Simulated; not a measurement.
# TePb (Fm-3m): phonons up a ladder of methods, part 2 of 4

Aim: how much do the phonons of TePb (Fm-3m) hang on the functional and the potentials, and what does each cost?

DFT LDA, scalar-relativistic, plane waves, PAW; PAW set soft_1 (the session's first sound run).

So far. Step 3 (Relaxation, k-mesh 8×8×8): Little changed from the start: no atom moved by 0.005 Å and no cell edge by 0.1 %.

In doubt: the program warns that the response may not be converged on this k-mesh (steps 5, 7), which bears on the force constants and all frequencies.

**4. Relaxing to small forces for the phonons**

Phonons need a cell at rest on their own settings, so the relaxation is repeated with tight tolerances on forces and stress on the k mesh and occupations of the first response run.

The input, input.yaml:

```yaml
crystal:
  lattice:
    - [0.0, 3.1897900954, 3.1897900954]
    - [3.1897900954, 0.0, 3.1897900954]
    - [3.1897900954, 3.1897900954, 0.0]
  atoms:
    - { symbol: Te, position: [0.5, 0.5, 0.5] }
    - { symbol: Pb, position: [0.0, 0.0, 0.0] }
kpoints:
  mp_grid: { grid: [8, 8, 8] }
hamiltonian:
  xc: lda
  pseudopotentials: { kind: paw, paw: { folder: soft_1 }, xc_functional: pbe }
scf:
  occupations: { method: fixed }
output:
  forces: true
  stress: true
  eigenvalues: true
relax:
  adjacent_minimum: "off"
  f_tol: 0.001
  max_steps: 60
  cell: { stress_tol: 0.01 }
```

On the command line:

```sh
$ dft run input.yaml --threads 4 --pin off --max-ram 16384MiB --backend cpu --events-out ev --progress --plain --runs-dir out
```

Numbers of over 12 decimals in the logs are rounded to 6 here.

Log:

```text
[...]
Crystal: 2 atoms, lattice volume = 64.911 Å³
Basis set: ecut = 420 eV, 1243 PW (Γ)
Bands: 19, of which v1, the nominal top of the filled ones, is band 15 counted from 1 (14 counted from 0)
Symmetry: 48 space group operations
[...]
k-points: 29 of 512
[...]
k-point 28: bands = [... 11 lower, 0.8329, 5.0043, 5.0043, 8.6584, 10.6142, 14.2526, 14.2526, 15.9500]
--- Relaxed structure (3 steps of the walk, 3 accepted, 1 SCFs on fresh bases) ---
[...]
cell:  # Å, volume = 64.9477 Å³
    - [0, 3.190397, 3.190397]
    - [3.190397, 0, 3.190397]
    - [3.190397, 3.190397, 0]
  atoms:
    - { symbol: Te, position: [0.500000, 0.500000, 0.500000] }
    - { symbol: Pb, position: [0, 0, 0] }
[key lines of the parts left out:]
SCF converged after 5 iterations
Free energy (F): -18432.131568 eV
Fermi energy:    9.047960 eV
P = ⅓ Tr σ = 0.0001 GPa (0.001 kbar)
```

Run time: 2.3 s. Hardware: 4 threads of Arm Neoverse V2, shared host; peak memory 0.34 GiB.

Little changed from the start: no atom moved by 0.005 Å and no cell edge by 0.1 %.

Numbers from this step:

```yaml
pressure: 1.38e-4 GPa
gap_on_the_k_mesh: 0.5762 eV
volume_per_atom: 32.47 Å³
direct_gap_on_mesh: 0.5762 eV
```

The forces vanish by symmetry and the pressure is 0.000 GPa, within the tolerances set. The cell now holds 32.47 Å³/atom.

**5. Phonons at this level, cutoff 420 eV, k-mesh 8×8×8**

Phonons at the base level, against which the other rungs are read.

input.yaml, the sections that differ from step 4:

```yaml
crystal:
  lattice:
    - [0.0, 3.1903967153, 3.1903967153]
    - [3.1903967153, 0.0, 3.1903967153]
    - [3.1903967153, 3.1903967153, 0.0]
  atoms:
    - { symbol: Te, position: [0.5, 0.5, 0.5] }
    - { symbol: Pb, position: [0.0, 0.0, 0.0] }
output:
  eigenvalues: true
phonons:
  method: dfpt
  dielectric: true
  rigid_motions: translations
  raman: true
# kpoints, hamiltonian, scf: as in step 4
# relax: removed
```

Log:

```text
[...]
Crystal: 2 atoms, lattice volume = 64.948 Å³
Basis set: ecut = 420 eV, 1243 PW (Γ), exchange–correlation on 64×64×64 points (8 copies of the dense FFT grid, shifted against one another)
Bands: 19, of which v1, the nominal top of the filled ones, is band 15 counted from 1 (14 counted from 0)
Symmetry: 48 space group operations
k-points: 59 of 512 (irreducible under 8 space group operations, time reversal used)
[...]
SCF iter   1: F=—  HF=-18432.523253 eV  |F-HF|=—  |Δ(HF+E_count)|=         —  Δρ=2.55e-2  dr2=1.15e0  ethr=3.10e-3  ⟨swp⟩=5.0  Hψ=5080  notcnv=0  defer=93
[...]
SCF iter   9: F=-18432.131569 eV  HF=-18432.131569 eV  |F-HF|=1.09e-11  |Δ(HF+E_count)|=  7.28e-11  Δρ=7.96e-8  dr2=3.24e-12  ethr=1.00e-12  ⟨swp⟩=11.1  Hψ=8266  notcnv=0
SCF 1 converged in 9 iterations: F = -18432.131569 eV  dr2 = 3.24e-12
[...]
NSCF: frozen V_eff on 34 k-points
DFPT response loops at Γ: preconditioner auto → none (the input reference at scf.mixing.eps_inf says where Resta's filter doesn't serve); β = 0.50; Broyden in place of MSR1
── the response to a field inside a basis, on 12×12×12 k-points: an SCF that follows is theirs, and a resumed run solves both again ──
Bands: 16, of which v1, the nominal top of the filled ones, is band 15 counted from 1 (14 counted from 0)
k-points: 182
[...]
Eigensolver: Dense (182 Hₖ)
SCF iter   1: F=—  HF=-18432.122402 eV  |F-HF|=—  |Δ(HF+E_count)|=         —  Δρ=1.16e-4  dr2=3.43e-6  ethr=1.00e-1
[...]
SCF iter   6: F=-18432.122402 eV  HF=-18432.122402 eV  |F-HF|=0.00e0  |Δ(HF+E_count)|=  2.55e-11  Δρ=2.82e-8  dr2=2.02e-13  ethr=1.00e-12
SCF 1 converged in 6 iterations: F = -18432.122402 eV  dr2 = 2.02e-13
[...]
WARN: field response: ε∞ stands inside a basis, on 12×12×12 points; the force constants stand on the 8×8×8 k-mesh, whose period is 8.30 times the interband length at k = (0.0000, 0.1250, -0.3750), direct gap 1.672 eV, under 14: take them and everything formed from them as unconverged, and compare with a denser kpoints.mp_grid
SCF converged after 9 iterations
Free energy (F): -18432.131569 eV
[...]
Internal energy: -18432.131569 eV  (E = F + TS)
E sigma→0 (E₀):  -18432.131569 eV
Fermi energy:    9.047959 eV
[...]
--- Band table (eV; the first three rows and the last of 59) ---
  k-point 0: bands = [... 11 lower, 3.4054, 7.5802, 7.5802, 7.5802, 13.0966, 13.0966, 13.0966, 14.8238]
  k-point 1: bands = [... 11 lower, 2.9274, 7.6233, 7.6233, 7.8525, 12.2939, 12.4841, 12.4841, 14.6076]
  k-point 2: bands = [... 11 lower, 1.8729, 7.7577, 7.7577, 8.3372, 11.0819, 11.4216, 11.4216, 14.9190]
  k-point 58: bands = [... 11 lower, 0.8329, 5.0043, 5.0043, 8.6584, 10.6142, 14.2526, 14.2526, 15.9500]
--- Phonons (Γ-DFPT): 2 representative perturbations + reference, on 59 of 512 k-points (Σ response iterations 6) ---
  k mesh reduced under 8 symmetry operations, with k and −k counted as one. Each operation leaves every solved perturbation unchanged. A smaller set is not considered because the run solves the response to a homogeneous field
  ASR residual: 1.243e-4 → 0.000e0 eV/Å²; symmetrization residual: 2.149e-5 eV/Å²
  ASR residual per site (eV/Å²): 4.38e-5 1.24e-4
  Γ frequencies (cm⁻¹): 0.00 0.00 0.00 42.71 42.71 42.71
  ε∞ (high-frequency dielectric tensor):
       32.695938    -0.000000     0.000000
       -0.000000    32.695938    -0.000000
        0.000000    -0.000000    32.695938
  ε⁰ (static dielectric tensor: ions relaxed, cell fixed):
      225.487663    -0.000000     0.000000
       -0.000000   225.487663     0.000000
        0.000000     0.000000   225.487663
  ε⁰ − ε∞ (ionic part):
      192.791724    -0.000000     0.000000
       -0.000000   192.791724     0.000000
        0.000000     0.000000   192.791724
  softest optical mode at Γ: 42.71 cm⁻¹; the repairs (sum rule, projections) moved no ω² at Γ by more than (0.66 cm⁻¹)²
  Born effective charges Z* (e; rows j = field, columns β = displacement):
    site 0:
        -6.05439   -0.00000   -0.00000
         0.00000   -6.05439    0.00000
        -0.00000   -0.00000   -6.05439
    site 1:
         6.05439    0.00000    0.00000
        -0.00000    6.05439   -0.00000
         0.00000    0.00000    6.05439
  Z* charge neutrality: 6.539e-3 e pre-enforcement
  solved inside a basis spanned on kpoints, on 12×12×12 k-points transformed towards the longest dipole: ε∞ is read to err by 1.7e-1, Z* by 5.8e-2 e (field_mesh: kpoints solves on kpoints); Z* is corrected for what the basis lacks
  Raman tensors (in the event stream and the table raman_tensors.tsv): an entry may err by 4.6e-2 Å², one of the second-order susceptibility by 4.3e-17 pm/V (basis, points and sum rule); their sum over the sites missed zero by 9.282e-20 Å² ahead of its enforcement
  optical modes at Γ without the LO–TO term, one row a degenerate level:
      ω (cm⁻¹)  modes    IR ((D/Å)²/amu)  static Raman (Å⁴/amu)  depolarisation
         42.71      3            32.1270                 0.0000               —
  optical modes at Γ + LO–TO along q̂ = [1.0000, 0.0000, 0.0000]:
      ω (cm⁻¹)  modes    IR ((D/Å)²/amu)  static Raman (Å⁴/amu)  depolarisation
         42.71      2            21.4180                 0.0000               —
        112.16      1            10.7090                 0.0000               —
  optical modes at Γ + LO–TO along q̂ = [0.0000, 1.0000, 0.0000]:
      ω (cm⁻¹)  modes    IR ((D/Å)²/amu)  static Raman (Å⁴/amu)  depolarisation
         42.71      2            21.4180                 0.0000               —
        112.16      1            10.7090                 0.0000               —
  optical modes at Γ + LO–TO along q̂ = [0.0000, 0.0000, 1.0000]:
      ω (cm⁻¹)  modes    IR ((D/Å)²/amu)  static Raman (Å⁴/amu)  depolarisation
         42.71      2            21.4180                 0.0000               —
        112.16      1            10.7090                 0.0000               —
```

Run time: 4.2 min. Hardware: 4 threads; peak memory 2 GiB; 17 min of CPU time.

Reading the cycles: dr2 is the Hartree energy of the density residual (eV), the measure of convergence; HF is the Harris–Foulkes estimate of the energy, which meets the free energy F at convergence.

This step gave:

* sum-rule residual before enforcement: 1.24e-4 eV/Å²
* miss of the charge sum rule: 0.006539 e
* estimated error of the dielectric tensor: 0.1672
* estimated error of the Born charges: 0.05813 e
* point group: m-3m
* highest optical mode at the zone centre (no LO-TO term): 42.71 cm⁻¹
* lowest optical zone-centre mode: 42.71 cm⁻¹
* mean high-frequency dielectric constant: 32.70
* largest Born charge (third of the trace): -6.054 e
* mean static dielectric constant: 225.5
* top of the zone-centre spectrum with the field: 112.2 cm⁻¹

Without the LO-TO term. Patterns of degenerate modes are one choice out of their space. Modes at Γ, with each element's share of the kinetic energy:

| mode | frequency (cm⁻¹) | symmetry | Te % | Pb % |
| --- | --- | --- | --- | --- |
| 1 | 0.0 | acoustic | 38 | 62 |
| 2 | 0.0 | acoustic | 38 | 62 |
| 3 | 0.0 | acoustic | 38 | 62 |
| 4 | 42.7 | T1u | 62 | 38 |
| 5 | 42.7 | T1u | 62 | 38 |
| 6 | 42.7 | T1u | 62 | 38 |

Displacements in mode 4 (42.7 cm⁻¹), the largest set to 1:
```
Te1  1.00  0.00  0.00
Pb2 -0.62  0.00  0.00
```

Optical modes at the zone centre, without and with the macroscopic field of the longitudinal modes; each column is sorted by frequency, so a row need not hold one and the same mode. Modes with and without the field, by row:

| rank among optical modes | no field (cm⁻¹) | q along (1, 0, 0) (cm⁻¹) |
| --- | --- | --- |
| 1 | 42.7 | 42.7 |
| 2 | 42.7 | 42.7 |
| 3 | 42.7 | 112.2 |

High-frequency dielectric tensor:

```
32.70  0.00  0.00
 0.00 32.70  0.00
 0.00  0.00 32.70
```

Born charge (rows field, columns displacement) (e), principal values of the symmetric part by kind of site:

| atom | atoms with these values | low | middle | high | mean |
| --- | --- | --- | --- | --- | --- |
| Te1 | 1 | -6.05 | -6.05 | -6.05 | -6.05 |
| Pb2 | 1 | 6.05 | 6.05 | 6.05 | 6.05 |

In full for Te1:

```
-6.05  0.00  0.00
 0.00 -6.05  0.00
 0.00  0.00 -6.05
```

Transverse modes. Infrared lines, with heights relative to the strongest:

| position (cm⁻¹) | label | relative intensity |
| --- | --- | --- |
| 43 | T1u | 100 |

Acoustic zeros apart, the lowest mode solved is real, 42.7 cm⁻¹.

The log warns of the k mesh: “the force constants stand on the 8×8×8 k-mesh, whose period is 8.30 times the interband length at k = (0.0000, 0.1250, -0.3750), direct gap 1.672 eV, under 14: take them and everything formed from them as unconverged”.

**6. Relaxation at the next level, cutoff 420 eV, k-mesh 8×8×8**

PBE is the common GGA; it tends to give cells a little large. The cell is relaxed at this level first, starting from the base cell; the level goes from LDA, PAW; PAW set soft_1 to PBE, PAW; PAW set soft_1.

This step: DFT PBE, scalar-relativistic, plane waves, PAW; PAW set soft_1.

input.yaml, the sections that differ from step 5:

```yaml
hamiltonian:
  xc: pbe
  pseudopotentials: { kind: paw, paw: { folder: soft_1 } }
output:
  forces: true
  stress: true
  eigenvalues: true
relax:
  adjacent_minimum: "off"
  f_tol: 0.001
  max_steps: 60
  cell: { stress_tol: 0.01 }
# crystal, kpoints, scf: as in step 5
# phonons: removed
```

Log:

```text
[...]
Crystal: 2 atoms, lattice volume = 64.948 Å³
Basis set: ecut = 420 eV, 1243 PW (Γ), exchange–correlation on 64×64×64 points (8 copies of the dense FFT grid, shifted against one another)
Bands: 19, of which v1, the nominal top of the filled ones, is band 15 counted from 1 (14 counted from 0)
Symmetry: 48 space group operations
[...]
k-points: 29 of 512
[...]
k-point 28: bands = [... 11 lower, 0.1935, 4.5634, 4.5634, 7.7225, 9.7300, 13.2099, 13.2099, 14.7602]
--- Relaxed structure (4 steps of the walk, 4 accepted, 1 SCFs on fresh bases) ---
[...]
cell:  # Å, volume = 70.8895 Å³
    - [0, 3.284863, 3.284863]
    - [3.284863, 0, 3.284863]
    - [3.284863, 3.284863, 0]
  atoms:
    - { symbol: Te, position: [0.5, 0.5, 0.5] }
    - { symbol: Pb, position: [0, 0, 0] }
[key lines of the parts left out:]
SCF converged after 7 iterations
Free energy (F): -18889.700652 eV
Fermi energy:    7.998130 eV
P = ⅓ Tr σ = 0.0027 GPa (0.027 kbar)
```

Elapsed: 3 s, on 4 threads; peak memory 0.36 GiB; 11 s of CPU time.

Relaxation path:

| step | energy less that of the first step (eV) | largest force component (eV/Å) | pressure (GPa) | volume (Å³) |
| --- | --- | --- | --- | --- |
| 1 | 0.0000 | 0.0000 | 4.12 | 64.95 |
| 2 | -0.0612 | 0.0000 | -1.12 | 73.17 |
| 3 | -0.0695 | 0.0000 | -0.18 | 71.24 |
| 4 | -0.0697 | 0.0000 | 0.01 | 70.89 |
| 5* | -0.0705 | 0.0000 | 0.00 | 70.89 |

Relaxation steps marked * repeat the geometry before them on a plane-wave basis chosen anew for their cell, so energy and pressure can jump there.

The run keeps the 48 symmetry operations that it works with, so distortions that break them were not tested.

| conventional cell, symmetrised | before | after | change |
| --- | --- | --- | --- |
| a (Å) | 6.381 | 6.570 | +3.0 % |
| b (Å) | 6.381 | 6.570 | +3.0 % |
| c (Å) | 6.381 | 6.570 | +3.0 % |
| volume (Å³/atom) | 32.47 | 35.44 | +9.1 % |

Final coordinates:

```xyz
2
Lattice="0.0000 3.2849 3.2849 3.2849 0.0000 3.2849 3.2849 3.2849 0.0000" Properties=species:S:1:pos:R:3 pbc="T T T"
Te    3.2849    3.2849    3.2849
Pb    0.0000    0.0000    0.0000
```

Numbers from this step:

```
pressure           : 0.002682 GPa
gap on the k-mesh  : 0.8345 eV
volume per atom    : 35.44 Å³
direct gap on mesh : 0.8345 eV
```

The volume is 35.44 Å³/atom, +9.1 % against the base level.

The cell grew by 9.1 % in volume.

**7. Phonons at this level, cutoff 420 eV, k-mesh 8×8×8 (run 2)**

Phonons at this level's own cell.

input.yaml, the sections that differ from step 6:

```yaml
crystal:
  lattice:
    - [0.0, 3.2848629614, 3.2848629614]
    - [3.2848629614, 0.0, 3.2848629614]
    - [3.2848629614, 3.2848629614, 0.0]
  atoms:
    - { symbol: Te, position: [0.5, 0.5, 0.5] }
    - { symbol: Pb, position: [0.0, 0.0, 0.0] }
output:
  eigenvalues: true
phonons:
  method: dfpt
  dielectric: true
  rigid_motions: translations
# kpoints, hamiltonian, scf: as in step 6
# relax: removed
```

Log:

```text
[...]
Crystal: 2 atoms, lattice volume = 70.889 Å³
Basis set: ecut = 420 eV, 1411 PW (Γ), exchange–correlation on 64×64×64 points (8 copies of the dense FFT grid, shifted against one another)
Bands: 19, of which v1, the nominal top of the filled ones, is band 15 counted from 1 (14 counted from 0)
Symmetry: 48 space group operations
k-points: 59 of 512 (irreducible under 8 space group operations, time reversal used)
[...]
optical modes at Γ + LO–TO along q̂ = [1.0000, 0.0000, 0.0000]:
      ω (cm⁻¹)  modes    IR ((D/Å)²/amu)
[...]
optical modes at Γ + LO–TO along q̂ = [0.0000, 1.0000, 0.0000]:
      ω (cm⁻¹)  modes    IR ((D/Å)²/amu)
         20.76      2            19.1838
        106.80      1             9.5919
  optical modes at Γ + LO–TO along q̂ = [0.0000, 0.0000, 1.0000]:
      ω (cm⁻¹)  modes    IR ((D/Å)²/amu)
         20.76      2            19.1838
        106.80      1             9.5919
[key lines of the parts left out:]
SCF converged after 9 iterations
Free energy (F): -18889.700652 eV
Fermi energy:    7.998129 eV
```

Wall time 32 s (4 threads); peak memory 0.78 GiB.

Without the LO-TO term. Patterns of degenerate modes are one choice out of their space. Modes at Γ, with each element's share of the kinetic energy:

| mode | frequency (cm⁻¹) | symmetry | Te % | Pb % |
| --- | --- | --- | --- | --- |
| 1 | 0.0 | acoustic | 38 | 62 |
| 2 | 0.0 | acoustic | 38 | 62 |
| 3 | 0.0 | acoustic | 38 | 62 |
| 4 | 20.8 | T1u | 62 | 38 |
| 5 | 20.8 | T1u | 62 | 38 |
| 6 | 20.8 | T1u | 62 | 38 |

The highest optical mode at the zone centre (no LO-TO term) is 20.8 cm⁻¹, -21.9 cm⁻¹ against the base run, at a volume +9.1 % from the base.

The log warns of the k mesh: “the force constants stand on the 8×8×8 k-mesh, whose period is 9.30 times the interband length at k = (0.0000, 0.0000, -0.5000), direct gap 0.834 eV, under 14: take them and everything formed from them as unconverged”.

**8. Relaxation at the next level, cutoff 420 eV, k-mesh 8×8×8 (run 2)**

PBE is the common GGA; it tends to give cells a little large. A dispersion correction is added, which pulls weakly bound parts together and so changes the cell and the soft modes. The cell is relaxed at this level first, starting from the base cell; the level goes from LDA, PAW; PAW set soft_1 to PBE+D3(BJ), PAW; PAW set soft_1. More than one thing changes, so a shift can't be laid on one alone.

This step: DFT PBE+D3(BJ), scalar-relativistic, plane waves, PAW; PAW set soft_1.

The input, input.yaml:

```yaml
crystal:
  lattice:
    - [0.0, 3.1903967153, 3.1903967153]
    - [3.1903967153, 0.0, 3.1903967153]
    - [3.1903967153, 3.1903967153, 0.0]
  atoms:
    - { symbol: Te, position: [0.5, 0.5, 0.5] }
    - { symbol: Pb, position: [0.0, 0.0, 0.0] }
kpoints:
  mp_grid: { grid: [8, 8, 8] }
hamiltonian:
  xc: pbe
  dispersion: d3bj
  pseudopotentials: { kind: paw, paw: { folder: soft_1 } }
scf:
  occupations: { method: fixed }
output:
  forces: true
  stress: true
  eigenvalues: true
relax:
  adjacent_minimum: "off"
  f_tol: 0.001
  max_steps: 60
  cell: { stress_tol: 0.01 }
```

Log:

```text
[...]
Crystal: 2 atoms, lattice volume = 64.948 Å³
Basis set: ecut = 420 eV, 1243 PW (Γ), exchange–correlation on 64×64×64 points (8 copies of the dense FFT grid, shifted against one another)
Bands: 19, of which v1, the nominal top of the filled ones, is band 15 counted from 1 (14 counted from 0)
Symmetry: 48 space group operations
[...]
k-points: 29 of 512
[...]
k-point 28: bands = [... 11 lower, 0.7553, 4.9644, 4.9644, 8.3685, 10.4023, 13.9510, 13.9510, 15.5704]
--- Relaxed structure (4 steps of the walk, 4 accepted, 1 SCFs on fresh bases) ---
[...]
cell:  # Å, volume = 67.7108 Å³
    - [0, 3.235013, 3.235013]
    - [3.235013, 0, 3.235013]
    - [3.235013, 3.235013, 0]
  atoms:
    - { symbol: Te, position: [0.500000, 0.500000, 0.500000] }
    - { symbol: Pb, position: [0, 0, 0] }
[key lines of the parts left out:]
SCF converged after 6 iterations
Free energy (F): -18890.483748 eV
Fermi energy:    8.722009 eV
P = ⅓ Tr σ = 0.0004 GPa (0.004 kbar)
```

Wall time 2.9 s (4 threads); peak memory 0.36 GiB; 9.9 s of CPU time.

Relaxation path:

| step | energy less that of the first step (eV) | largest force component (eV/Å) | pressure (GPa) | volume (Å³) |
| --- | --- | --- | --- | --- |
| 1 | 0.0000 | 0.0000 | 1.98 | 64.95 |
| 2 | -0.0135 | 0.0000 | -0.66 | 68.82 |
| 3 | -0.0160 | 0.0000 | -0.06 | 67.81 |
| 4 | -0.0160 | 0.0000 | 0.00 | 67.71 |
| 5* | -0.0164 | 0.0000 | 0.00 | 67.71 |

Relaxation steps marked * repeat the geometry before them on a plane-wave basis chosen anew for their cell, so energy and pressure can jump there.

Forces are held to the 48 operations that the run works with; a distortion that breaks them can't arise in this run.

| conventional cell, symmetrised | before | after | change |
| --- | --- | --- | --- |
| a (Å) | 6.381 | 6.470 | +1.4 % |
| b (Å) | 6.381 | 6.470 | +1.4 % |
| c (Å) | 6.381 | 6.470 | +1.4 % |
| volume (Å³/atom) | 32.47 | 33.86 | +4.3 % |

Final coordinates:

```
Te Pb
1.0
     0.00000    3.23501    3.23501
     3.23501    0.00000    3.23501
     3.23501    3.23501    0.00000
Te Pb
1 1
Direct
  0.50000 0.50000 0.50000
  0.00000 0.00000 0.00000
```

The volume is 33.86 Å³/atom, +4.3 % against the base level.

(Continued in part 3 of 4.)

[Logs are printed without paths, hosts, clocks, repeated set-up lines and the standing remarks that a program may print on its own settings, such as how far it seeks lower states.]

[Hosts, paths, dates, database ids (printed as entryN), source tags and the programs' standing remarks are cut or masked in the printed files.]
